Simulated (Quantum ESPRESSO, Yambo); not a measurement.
Two runs on KI (Fm-3m).

```xyz
2
Lattice="0.0000 3.5328 3.5328 3.5328 0.0000 3.5328 3.5328 3.5328 0.0000" Properties=species:S:1:pos:R:3 pbc="T T T"
K     0.0000    0.0000    0.0000
I     3.5328    3.5328    3.5328
```

The cell and positions come from the Crystallography Open Database and are kept as given unless a step says otherwise. Spin-orbit coupling is left out unless a run names it.

The first (Yambo, G0W0 on PBE, norm-conserving files, 4×4×4 mesh, 167 bands, screening to 156.5 eV, Godby-Needs plasmon pole) moved the gap on the mesh from 3.97 eV to 6.05 eV.

Q: What gap does the second give (Yambo, one-shot Hartree-Fock on PBE, norm-conserving files, 4×4×4 mesh, 167 bands, static)?

10.48 eV, that is +4.42 eV from the first. Without screening, exchange opens the gap far too much.

The many-body steps are scalar-relativistic: spin-orbit coupling is not in them.

Wall times in the study that this comes from, which may hold more runs than are used here (KI, 2 atoms, cutoff 76 Ry), all on 4 MPI ranks of Intel Xeon Platinum 8259CL at 2.50GHz (Skylake/Cascade Lake), shared host:

| program | run | level | k-mesh | bands | screening cutoff | frequencies | wall time |
| --- | --- | --- | --- | --- | --- | --- | --- |
| Quantum ESPRESSO's pw.x | SCF | PBE | 6×6×6 | – | – | – | 19 s |
| Quantum ESPRESSO's pw.x | states at fixed density | PBE | 4×4×4 | 384 | – | – | 97 s |

Each time is that of one step. Some steps read the files of earlier runs, which need not all be listed here.

[Paths, hosts, dates, memory and timing lines, banners, echoed tables and standing remarks are left out of the program output.]

[Logs are printed without paths, hosts, clocks, repeated set-up lines and the standing remarks that a program may print on its own settings, such as how far it seeks lower states.]

[Runs of the session that timed out or met a known fault of the program may be left out.]

[Hosts, paths, dates, database ids (printed as entryN), source tags and the programs' standing remarks are cut or masked in the printed files.]

[This study's Quantum ESPRESSO runs used version 7.5.]
